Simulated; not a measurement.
## Carriers in SiO2

How do electrons and holes move in SiO2? Find the band edges, their curvature and the transport coefficients against doping.

Program: an electronic-structure code. Level of theory: DFT PBEsol, scalar-relativistic, plane waves, PAW; PAW set soft_1. Results are calculated unless marked as measured.

### 1. Set-up

The structure is trigonal, space group P3_221 (No. 154). Conventional cell: a = 4.917 Å, b = 4.917 Å, c = 5.432 Å, α = 90.00°, β = 90.00°, γ = 120.00°. Nearest to Si lie 4 O at 1.61 to 1.62 Å. O has 2 Si at 1.61 to 1.62 Å nearest. Farther neighbours and most contacts between anions are not listed.

### 2. A first look on a coarse mesh

A cheap first run: it tells metal from semiconductor and sets the mesh and the occupations of what follows.

input.yaml

```yaml
crystal:
  lattice:
    - [4.9165578074, 0.0, 0.0]
    - [-2.4582789037, 4.2578639604, 0.0]
    - [0.0, 0.0, 5.4316252501]
  atoms:
    - { symbol: Si, position: [0.0, 0.46879823, 0.33333333] }
    - { symbol: Si, position: [0.53120177, 0.53120177, 0.0] }
    - { symbol: Si, position: [0.46879823, 0.0, 0.66666667] }
    - { symbol: O, position: [0.14453836, 0.73143979, 0.5478196] }
    - { symbol: O, position: [0.58690143, 0.85546164, 0.88115293] }
    - { symbol: O, position: [0.26856021, 0.41309857, 0.21448627] }
    - { symbol: O, position: [0.41309857, 0.26856021, 0.78551373] }
    - { symbol: O, position: [0.85546164, 0.58690143, 0.11884707] }
    - { symbol: O, position: [0.73143979, 0.14453836, 0.4521804] }
kpoints:
  mp_grid: { grid: [6, 6, 4] }
hamiltonian:
  xc: pbesol
  pseudopotentials: { kind: paw, paw: { folder: soft_1 }, xc_functional: pbe }
scf:
  occupations: { method: gaussian, width: 0.1 }
output:
  forces: true
  stress: true
  eigenvalues: true
basis:
  ecutwfc: 600.0
```

Started as:

```console
dft run input.yaml --threads 4 --pin off --max-ram 16384MiB --backend cpu --events-out ev --progress --plain --runs-dir out
```

Numbers of over 12 decimals in the logs are rounded to 6 here.

The log of the run:

```text
Engine: dft, aarch64-unknown-linux-gnu
Pseudopotentials: kind: paw
Pseudopotential: Si, paw, valence charge 4, recommended cutoff 420 eV (normal), soft_1/Si.paw
Pseudopotential: O, paw, valence charge 6, recommended cutoff 420 eV (normal), soft_1/O.paw
Functional definition: PBEsol
  exchange = pbesol_x
  correlation = pbesol_c
Crystal: 9 atoms, lattice volume = 113.706 Å³
Basis set: ecut = 600 eV, 3753 PW (Γ), exchange–correlation on 80×80×90 points (8 copies of the dense FFT grid, shifted against one another)
Bands: 33, of which v1, the nominal top of the filled ones, is band 24 counted from 1 (23 counted from 0)
Symmetry: 6 space group operations
Space group: P3221 (ITA 154), of the structure as read, at distance tolerance 4.8e-5 Å
k-points: 24 of 144 (time reversal used)
Non-local potential: Si, projectors of the file, l = 0: 2, l = 1: 2, l = 2: 1
Non-local potential: O, projectors of the file, l = 0: 2, l = 1: 2, l = 2: 1
PAW form: soft (Blöchl's): semilocal exchange-correlation on the pseudo side does not see the compensation charge
PAW frozen core: Si, regenerated for the run's functional, and the local potential with it (the file was generated under x = pbe(κ = 0.804, μ = 0.219515), c = pbe(β = 0.066725))
PAW frozen core: O, regenerated for the run's functional, and the local potential with it (the file was generated under x = pbe(κ = 0.804, μ = 0.219515), c = pbe(β = 0.066725))
PAW one-centre angular grid: Si, 110 points (default); XC on 64 Gauss nodes
PAW one-centre angular grid: O, 110 points (default); XC on 64 Gauss nodes
Initial density: superposition of atomic densities (chi_scale 0.1, normalization cell, long waves kept (reshape's long-wave potential 0.01 eV rms))
Initial wavefunctions: pseudopotential atomic-orbital guess
Functional: x = pbesol(κ = 0.804, μ = 0.123457), c = pbesol(β = 0.046)
SCF iter   1: F=—  HF=-5244.337017 eV  |F-HF|=—  |Δ(HF+E_count)|=         —  Δρ=1.24e-1  dr2=1.58e1  ethr=3.10e-3  ⟨swp⟩=7.0  Hψ=4268  notcnv=0  defer=7
preconditioner: auto → Resta (q_TF=auto, 2.363 Å⁻¹)  ε∞=2.8  [insulator: Δε(μ)=7.125 eV  Ē_g=17.985 eV  σ=0.100 eV  W_gap=1.00  n_scr=22 (ndim 8)  ℏωp=24.1 eV  f_vac=0.003  D(μ)=0.00/eV (n_scr^D=0)  ε∞_Penn≈2.8]
SCF iter   2: F=—  HF=-5239.986842 eV  |F-HF|=—  |Δ(HF+E_count)|=    4.35e0  Δρ=4.28e-2  dr2=8.83e-1  ethr=3.10e-3  ⟨swp⟩=3.4  Hψ=1889  notcnv=0  defer=64
SCF iter   3: F=—  HF=-5239.888835 eV  |F-HF|=—  |Δ(HF+E_count)|=   9.80e-2  Δρ=2.06e-2  dr2=2.67e-1  ethr=1.84e-3  ⟨swp⟩=2.0  Hψ=872  notcnv=0  defer=64
SCF iter   4: F=—  HF=-5239.885518 eV  |F-HF|=—  |Δ(HF+E_count)|=   3.32e-3  Δρ=1.64e-3  dr2=2.81e-3  ethr=5.57e-4  ⟨swp⟩=3.0  Hψ=1452  notcnv=0  defer=64
SCF iter   5: F=—  HF=-5239.890121 eV  |F-HF|=—  |Δ(HF+E_count)|=   4.60e-3  Δρ=4.35e-4  dr2=2.28e-4  ethr=5.85e-6  ⟨swp⟩=2.0  Hψ=1220  notcnv=0  defer=40
automatic band count: iteration 5 solves 32 bands in place of 33: the levels show a gap, and the empty bands left out lie too high to hold charge; the band table lists the bands solved (type scf.n_extra_bands for more)
SCF iter   6: F=—  HF=-5239.890371 eV  |F-HF|=—  |Δ(HF+E_count)|=   2.51e-4  Δρ=9.28e-5  dr2=1.35e-5  ethr=4.75e-7  ⟨swp⟩=2.0  Hψ=1115  notcnv=0  defer=40
SCF iter   7: F=—  HF=-5239.890391 eV  |F-HF|=—  |Δ(HF+E_count)|=   1.94e-5  Δρ=1.48e-5  dr2=2.17e-7  ethr=2.81e-8  ⟨swp⟩=2.0  Hψ=1341  notcnv=0  defer=40
SCF iter   8: F=-5239.890391 eV  HF=-5239.890391 eV  |F-HF|=1.07e-8  |Δ(HF+E_count)|=   6.38e-7  Δρ=3.51e-6  dr2=1.43e-8  ethr=2.08e-10  ⟨swp⟩=13.8  Hψ=4616  notcnv=0
SCF 1 converged in 8 iterations: F = -5239.890391 eV  dr2 = 1.43e-8
  greatest PAW one-centre occupation: 0.860 electrons in one spin orbital (limit 2), on the O atom at site 8 (counted from 0), in its partial waves of l = 0
SCF converged after 8 iterations
Free energy (F): -5239.890391 eV
Harris-Foulkes:  -5239.890391 eV  (|F-HF|=1.07e-8)
Internal energy: -5239.890391 eV  (E = F + TS)
E sigma→0 (E₀):  -5239.890391 eV
Fermi energy:    5.290680 eV
--- Per-component energies (eV) ---
  E_band       = -212.036319
  E_kinetic    = 1163.738821
  E_local      = -2925.995524  (includes V_loc(G=0)·N_el)
  E_nonlocal   = 383.943863
  E_hartree    = 1066.412998
  E_xc         = -595.540749
  E_vxc        = -692.374902  (∫ρ·V_xc dr)
  E_paw        = -2442.660280  (= ΣΔE_a)
  E_vpaw       = -274.173732  (= ΣTr[D̂ρ^β])
  E_aug_tail   = 0.001225  (compensation charges beyond the density's cutoff)
  E_ewald      = -1890.097155
  E_core_change = 0.306410  (= ΣΔE_core)
  E_smearing   = -0.000000  (= −TS)
  E_closure    = -0.000000  (closes the sum)
  Σ components = -5239.890391   (vs F -5239.890391, Δ=0.00e0)
--- Forces (eV/Å), atoms counted from 1 ---
  atom   1  Si    -0.02881564     0.04991016     0.00000000
  atom   2  Si    -0.02881564    -0.04991016    -0.00000000
  atom   3  Si     0.05763129    -0.00000000     0.00000000
  atom   4  O     -0.15846573     0.00934437     0.09835453
  atom   5  O      0.08732533     0.13256317     0.09835453
  atom   6  O      0.07114041    -0.14190753     0.09835453
  atom   7  O     -0.15846573    -0.00934437    -0.09835453
  atom   8  O      0.07114041     0.14190753    -0.09835453
  atom   9  O      0.08732533    -0.13256317    -0.09835453
  max |Σ_I F_I| component: 4.16e-17 eV/Å
--- Stress (GPa, compression-positive) ---
        2.842838      -0.000000       0.000000
        0.000000       2.842838       0.000000
        0.000000       0.000000       2.562814
  P = ⅓ Tr σ = 2.7495 GPa (27.495 kbar)
--- Band table (eV; the first three rows and the last of 24) ---
  k-point 0: bands = [... 20 lower, 1.3638, 1.6930, 2.0651, 2.0651, 8.2059, 11.5236, 11.5236, 11.9691, ... 4 higher]
  k-point 1: bands = [... 20 lower, 1.3014, 1.8436, 2.1508, 2.2811, 8.8065, 11.3258, 11.4732, 11.4778, ... 4 higher]
  k-point 2: bands = [... 20 lower, 1.1757, 2.1609, 2.1609, 2.2829, 10.1583, 10.1583, 11.2552, 11.9304, ... 4 higher]
  k-point 23: bands = [... 20 lower, 1.4377, 1.6100, 1.7968, 1.7968, 11.2086, 11.9881, 11.9881, 12.3086, ... 4 higher]
```

It took 3.7 s on 4 threads of Arm Neoverse V1, shared host; peak memory 0.46 GiB.

The column dr2 measures how far the density is from self-consistency, as an energy; F and HF (Harris–Foulkes) agree once it is small.

A gap read on the k-mesh alone can miss the band edges.

This step gave:

```
free energy                         : -5239.8904 eV
pressure                            : 2.749 GPa
energy per atom                     : -582.2100 eV
volume per atom                     : 12.63 Å³/atom
VBM k                               : 0.3333, 0.3333, 0
CBM k                               : 0, 0, 0
gap on the ground-state mesh        : 5.832 eV
direct gap on the ground-state mesh : 6.141 eV
```

Force by atom:

```csv
atom,x (eV/Å),y (eV/Å),z (eV/Å),size
Si1,-0.029,0.050,0.000,0.058
Si2,-0.029,-0.050,0.000,0.058
Si3,0.058,0.000,0.000,0.058
O4,-0.158,0.009,0.098,0.187
O5,0.087,0.133,0.098,0.187
O6,0.071,-0.142,0.098,0.187
O7,-0.158,-0.009,-0.098,0.187
O8,0.071,0.142,-0.098,0.187
O9,0.087,-0.133,-0.098,0.187
```

The cell starts compressed (2.7 GPa), and the mesh shows a gap of 5.83 eV.

### 3. Relaxation

Band edges move by tens of meV for each per cent of volume, so cell and ions are relaxed before anything is read from the bands.

Edit input.yaml of step 2 so:

```diff
@@ -21,3 +21,3 @@
 scf:
-  occupations: { method: gaussian, width: 0.1 }
+  occupations: { method: gaussian, width: 0.02 }
 output:
@@ -28 +28,6 @@
   ecutwfc: 600.0
+relax:
+  adjacent_minimum: "off"
+  f_tol: 0.005
+  max_steps: 80
+  cell: { stress_tol: 0.05 }
```

The log of the run:

```text
[...]
Crystal: 9 atoms, lattice volume = 113.706 Å³
Basis set: ecut = 600 eV, 3753 PW (Γ), exchange–correlation on 80×80×90 points (8 copies of the dense FFT grid, shifted against one another)
Bands: 33, of which v1, the nominal top of the filled ones, is band 24 counted from 1 (23 counted from 0)
Symmetry: 6 space group operations
[...]
k-points: 24 of 144 (time reversal used)
[...]
SCF iter   1: F=—  HF=-5244.336543 eV  |F-HF|=—  |Δ(HF+E_count)|=         —  Δρ=1.24e-1  dr2=1.58e1  ethr=3.10e-3  ⟨swp⟩=7.0  Hψ=4152  notcnv=0
[...]
SCF iter   8: F=-5239.890391 eV  HF=-5239.890391 eV  |F-HF|=1.01e-8  |Δ(HF+E_count)|=   6.46e-7  Δρ=3.60e-6  dr2=1.50e-8  ethr=2.08e-10  ⟨swp⟩=15.3  Hψ=4914  notcnv=0
SCF 1 converged in 8 iterations: F = -5239.890391 eV  dr2 = 1.50e-8
[...]
relax step   1: F+E_penalty+E_count = -5239.89039143 eV  Δ(F+E_penalty+E_count) = +0.000e0 eV  max|allowed force component| = 1.585e-1 eV/Å  Δτ_max = 0.0000 Å  P = +2.750 GPa  Ω = 113.706 Å³  (8 SCF iters, dr2 threshold 1.00e-7 eV, accepted)
Crystal: 9 atoms, lattice volume = 114.508 Å³
Basis set: ecut = 600 eV, 3801 PW (Γ), exchange–correlation on 80×80×90 points (8 copies of the dense FFT grid, shifted against one another)
[...]
iter 1 solved again at ethr=6.69e-6 eV; its pass at ethr=3.10e-3 eV (dr2=3.21e-3 eV) is discarded
[...]
SCF iter   5: F=-5239.900618 eV  HF=-5239.900618 eV  |F-HF|=9.80e-8  |Δ(HF+E_count)|=   2.38e-6  Δρ=5.78e-6  dr2=4.08e-8  ethr=1.87e-9  ⟨swp⟩=7.9  Hψ=3873  notcnv=0
SCF 2 converged in 5 iterations: F = -5239.900618 eV  dr2 = 4.08e-8
[...]
relax step   2: F+E_penalty+E_count = -5239.90061793 eV  Δ(F+E_penalty+E_count) = -1.023e-2 eV  max|allowed force component| = 9.727e-2 eV/Å  Δτ_max = 0.0022 Å  P = +1.468 GPa  Ω = 114.508 Å³  energy of the carried Pulay correction = -1.146e-4 eV  (5 SCF iters, dr2 threshold 9.00e-7 eV, accepted)
Crystal: 9 atoms, lattice volume = 115.461 Å³
Basis set: ecut = 600 eV, 3837 PW (Γ), exchange–correlation on 80×80×90 points (8 copies of the dense FFT grid, shifted against one another)
[...]
SCF iter   5: F=-5239.905146 eV  HF=-5239.905146 eV  |F-HF|=1.65e-7  |Δ(HF+E_count)|=   3.56e-6  Δρ=6.62e-6  dr2=5.95e-8  ethr=1.87e-9  ⟨swp⟩=8.3  Hψ=4074  notcnv=0
SCF 3 converged in 5 iterations: F = -5239.905146 eV  dr2 = 5.95e-8
[...]
relax step   3: F+E_penalty+E_count = -5239.90514585 eV  Δ(F+E_penalty+E_count) = -4.528e-3 eV  max|allowed force component| = 2.680e-2 eV/Å  Δτ_max = 0.0036 Å  P = -0.007 GPa  Ω = 115.461 Å³  energy of the carried Pulay correction = -2.496e-4 eV  (5 SCF iters, dr2 threshold 9.00e-7 eV, accepted)
[...]
relax step   4: F+E_penalty+E_count = -5239.90524964 eV  Δ(F+E_penalty+E_count) = -1.038e-4 eV  max|allowed force component| = 1.538e-2 eV/Å  Δτ_max = 0.0007 Å  P = -0.042 GPa  Ω = 115.476 Å³  energy of the carried Pulay correction = -2.517e-4 eV  (4 SCF iters, dr2 threshold 4.49e-8 eV, accepted)
[...]
relax step   5: F+E_penalty+E_count = -5239.90533455 eV  Δ(F+E_penalty+E_count) = -8.491e-5 eV  max|allowed force component| = 3.248e-3 eV/Å  Δτ_max = 0.0063 Å  P = +0.011 GPa  Ω = 115.627 Å³  energy of the carried Pulay correction = -2.730e-4 eV  (6 SCF iters, dr2 threshold 2.81e-8 eV, accepted)
[...]
SCF iter   1: F=—  HF=-5239.905583 eV  |F-HF|=—  |Δ(HF+E_count)|=         —  Δρ=4.26e-5  dr2=6.06e-8  ethr=2.35e-7  ⟨swp⟩=4.0  Hψ=7104  notcnv=0
eigensolver tolerance schedule: the retry pair's looser diagonalisation over-reported the residual by 1859.79 of it (diagonalisation noise at 0.16 of the residual, at the tolerance the schedule requests for it); recorded, not acted on — ethr = c·dr2/N_el stays at c = 1.0e-1
[...]
SCF iter   2: F=—  HF=-5239.905622 eV  |F-HF|=—  |Δ(HF+E_count)|=   3.88e-5  Δρ=2.15e-5  dr2=1.56e-8  ethr=1.26e-10  ⟨swp⟩=3.0  Hψ=1850  notcnv=0
[...]
SCF iter   4: F=-5239.905635 eV  HF=-5239.905635 eV  |F-HF|=4.72e-10  |Δ(HF+E_count)|=   2.12e-9  Δρ=2.48e-7  dr2=3.54e-11  ethr=1.00e-12  ⟨swp⟩=6.6  Hψ=3332  notcnv=0
SCF 6 converged in 4 iterations: F = -5239.905635 eV  dr2 = 3.54e-11
relax step   6: F+E_penalty+E_count = -5239.90563496 eV  Δ(F+E_penalty+E_count) = -3.004e-4 eV  max|allowed force component| = 3.193e-3 eV/Å  Δτ_max = 0.0000 Å  P = +0.012 GPa  Ω = 115.627 Å³  stress off target by 2.45e-2 GPa  SCF on the basis re-selected at this cell (its energy is not comparable with the rows above)  (4 SCF iters)
basis re-selected at this cell: Δ(F+E_penalty+E_count) = -3.004e-4 eV, ΔP = +0.001 GPa vs the last step (what re-selecting the basis moved, of the pressure what is left beyond the Pulay correction that the steps carried, after the strain that the cell walked since its last selection, with what the two solves' SCF thresholds leave and, on support functions, any second-order correction that the steps lacked; it is no m [...]
SCF converged after 4 iterations
Free energy (F): -5239.905635 eV
[...]
Internal energy: -5239.905635 eV  (E = F + TS)
E sigma→0 (E₀):  -5239.905635 eV
Fermi energy:    5.087622 eV
[...]
--- Forces (eV/Å), atoms counted from 1 ---
  atom   1  Si     0.00115515    -0.00200078     0.00000000
  atom   2  Si     0.00115515     0.00200078     0.00000000
  atom   3  Si    -0.00231030     0.00000000    -0.00000000
  atom   4  O     -0.00287908    -0.00139849     0.00022400
  atom   5  O      0.00022842     0.00319260     0.00022400
  atom   6  O      0.00265067    -0.00179412     0.00022400
  atom   7  O     -0.00287908     0.00139849    -0.00022400
  atom   8  O      0.00265067     0.00179412    -0.00022400
  atom   9  O      0.00022842    -0.00319260    -0.00022400
  max |Σ_I F_I| component: 3.98e-17 eV/Å
--- Stress (GPa, compression-positive) ---
        0.024523      -0.000000       0.000000
        0.000000       0.024523       0.000000
        0.000000       0.000000      -0.012581
  P = ⅓ Tr σ = 0.0122 GPa (0.122 kbar)
--- Band table (eV; the first three rows and the last of 24) ---
  k-point 0: bands = [... 20 lower, 1.2275, 1.5541, 1.9131, 1.9131, 7.9476, 11.2841, 11.2841, 11.7211, ... 5 higher]
  k-point 1: bands = [... 20 lower, 1.1562, 1.7034, 2.0026, 2.1311, 8.5455, 11.1422, 11.1778, 11.2344, ... 5 higher]
  k-point 2: bands = [... 20 lower, 1.0266, 2.0155, 2.0155, 2.1368, 9.8928, 9.8928, 11.0296, 11.7255, ... 5 higher]
  k-point 23: bands = [... 20 lower, 1.3032, 1.4705, 1.6538, 1.6538, 10.8476, 11.7458, 11.7458, 12.0465, ... 5 higher]
--- Relaxed structure (5 steps of the walk, 5 accepted, 1 SCFs on fresh bases) ---
  F+E_penalty+E_count = -5239.90563496 eV   max|allowed force component| = 3.193e-3 eV/Å   (the final SCF, on the basis selected at the relaxed cell)
  cell:  # Å, volume = 115.6275 Å³
    - [4.951571, 0, 3.526533230767312e-18]
    - [-2.475786, 4.288186, -1.7632666153836565e-18]
    - [3.895979197617537e-18, 0, 5.445582]
  atoms:
    - { symbol: Si, position: [5.524887897355165e-17, 0.470800, 0.333333] }
    - { symbol: Si, position: [0.529200, 0.529200, 0] }
    - { symbol: Si, position: [0.470800, 0, 0.666667] }
    - { symbol: O, position: [0.146410, 0.733754, 0.547274] }
    - { symbol: O, position: [0.587344, 0.853590, 0.880608] }
    - { symbol: O, position: [0.266246, 0.412656, 0.213941] }
    - { symbol: O, position: [0.412656, 0.266246, 0.786059] }
    - { symbol: O, position: [0.853590, 0.587344, 0.119392] }
    - { symbol: O, position: [0.733754, 0.146410, 0.452726] }
```

Wall time 23 s (4 threads); peak memory 0.51 GiB; 87 s of CPU time.

Relaxation path:

```csv
step,energy less that of the first step (eV),largest force component (eV/Å),pressure (GPa),volume (Å³)
1,0.0000,0.1585,2.75,113.71
2,-0.0102,0.0973,1.47,114.51
3,-0.0148,0.0268,-0.01,115.46
4,-0.0149,0.0154,-0.04,115.48
5,-0.0149,0.0032,0.01,115.63
6*,-0.0152,0.0032,0.01,115.63
```

Relaxation steps marked * repeat the geometry before them on a plane-wave basis chosen anew for their cell, so energy and pressure can jump there.

The run keeps the 6 symmetry operations that it works with, so distortions that break them were not tested.

```csv
"conventional cell, symmetrised",before,after,change
a (Å),4.917,4.952,+0.7 %
b (Å),4.917,4.952,+0.7 %
c (Å),5.432,5.446,+0.3 %
volume (Å³/atom),12.63,12.85,+1.7 %
```

The atoms that moved most (Å, as changes of fractional coordinates times the final cell):

```csv
atom,dx,dy,dz,length
O6,-0.010,-0.002,-0.003,0.011
O7,0.004,-0.010,0.003,0.011
O9,0.007,0.008,0.003,0.011
O4,0.004,0.010,-0.003,0.011
O5,0.007,-0.008,-0.003,0.011
O8,-0.010,0.002,0.003,0.011
Si1,-0.005,0.009,0.000,0.010
Si3,0.010,0.000,0.000,0.010
```

This step gave:

```
free energy                         : -5239.9056 eV
pressure                            : 0.01216 GPa
energy per atom                     : -582.2117 eV
volume per atom                     : 12.85 Å³/atom
gap on the ground-state mesh        : 5.720 eV
direct gap on the ground-state mesh : 6.035 eV
```

The relaxation ends with a largest force component of 0.0032 eV/Å and a pressure of 0.01 GPa.

### 4. Tight relaxation

The runs that follow take small differences, which need a base closer to rest than an ordinary relaxation gives.

input.yaml

```yaml
crystal:
  lattice:
    - [4.9515711036, 0.0, 0.0]
    - [-2.4757855518, 4.2881863644, 0.0]
    - [0.0, 0.0, 5.4455816894]
  atoms:
    - { symbol: Si, position: [0.0, 0.4708000027, 0.3333333333] }
    - { symbol: Si, position: [0.5291999973, 0.5291999973, 0.0] }
    - { symbol: Si, position: [0.4708000027, 0.0, 0.6666666667] }
    - { symbol: O, position: [0.1464097972, 0.7337537104, 0.5472743358] }
    - { symbol: O, position: [0.5873439132, 0.8535902028, 0.8806076692] }
    - { symbol: O, position: [0.2662462896, 0.4126560868, 0.2139410025] }
    - { symbol: O, position: [0.4126560868, 0.2662462896, 0.7860589975] }
    - { symbol: O, position: [0.8535902028, 0.5873439132, 0.1193923308] }
    - { symbol: O, position: [0.7337537104, 0.1464097972, 0.4527256642] }
kpoints:
  mp_grid: { grid: [6, 6, 4] }
hamiltonian:
  xc: pbesol
  pseudopotentials: { kind: paw, paw: { folder: soft_1 }, xc_functional: pbe }
scf:
  occupations: { method: fixed }
output:
  forces: true
  stress: true
  eigenvalues: true
basis:
  ecutwfc: 600.0
relax:
  adjacent_minimum: "off"
  f_tol: 0.001
  max_steps: 60
  cell: { stress_tol: 0.01 }
```

The log of the run:

```text
[...]
Crystal: 9 atoms, lattice volume = 115.627 Å³
Basis set: ecut = 600 eV, 3837 PW (Γ), exchange–correlation on 80×80×90 points (8 copies of the dense FFT grid, shifted against one another)
Bands: 33, of which v1, the nominal top of the filled ones, is band 24 counted from 1 (23 counted from 0)
Symmetry: 6 space group operations
[...]
k-points: 24 of 144 (time reversal used)
[...]
- { symbol: Si, position: [0.529543, 0.529543, 0] }
    - { symbol: Si, position: [0.470457, 0, 0.666667] }
    - { symbol: O, position: [0.145797, 0.733232, 0.547682] }
    - { symbol: O, position: [0.587435, 0.854203, 0.881016] }
    - { symbol: O, position: [0.266768, 0.412565, 0.214349] }
    - { symbol: O, position: [0.412565, 0.266768, 0.785651] }
    - { symbol: O, position: [0.854203, 0.587435, 0.118984] }
    - { symbol: O, position: [0.733232, 0.145797, 0.452318] }
[key lines of the parts left out:]
SCF converged after 6 iterations
Free energy (F): -5239.905662 eV
Fermi energy:    2.239452 eV
P = ⅓ Tr σ = -0.0001 GPa (-0.001 kbar)
```

The job ended after 28 s (4 threads; peak memory 0.51 GiB).

Little changed from the start: no atom moved by 0.005 Å and no cell edge by 0.1 %.

Numbers from this step:

| Item | Value |
| --- | --- |
| free energy | -5239.9057 eV |
| pressure | -8.61e-5 GPa |
| volume per atom | 12.83 Å³/atom |
| gap on the ground-state mesh | 5.721 eV |
| direct gap on the ground-state mesh | 6.034 eV |

[end of part 1 of 3]

[Launcher and loader lines and one remark on files are left out of these logs.]

[Logs are printed without paths, hosts, clocks, repeated set-up lines and the standing remarks that a program may print on its own settings, such as how far it seeks lower states.]

[Hosts, paths, dates, database ids (printed as entryN), source tags and the programs' standing remarks are cut or masked in the printed files.]
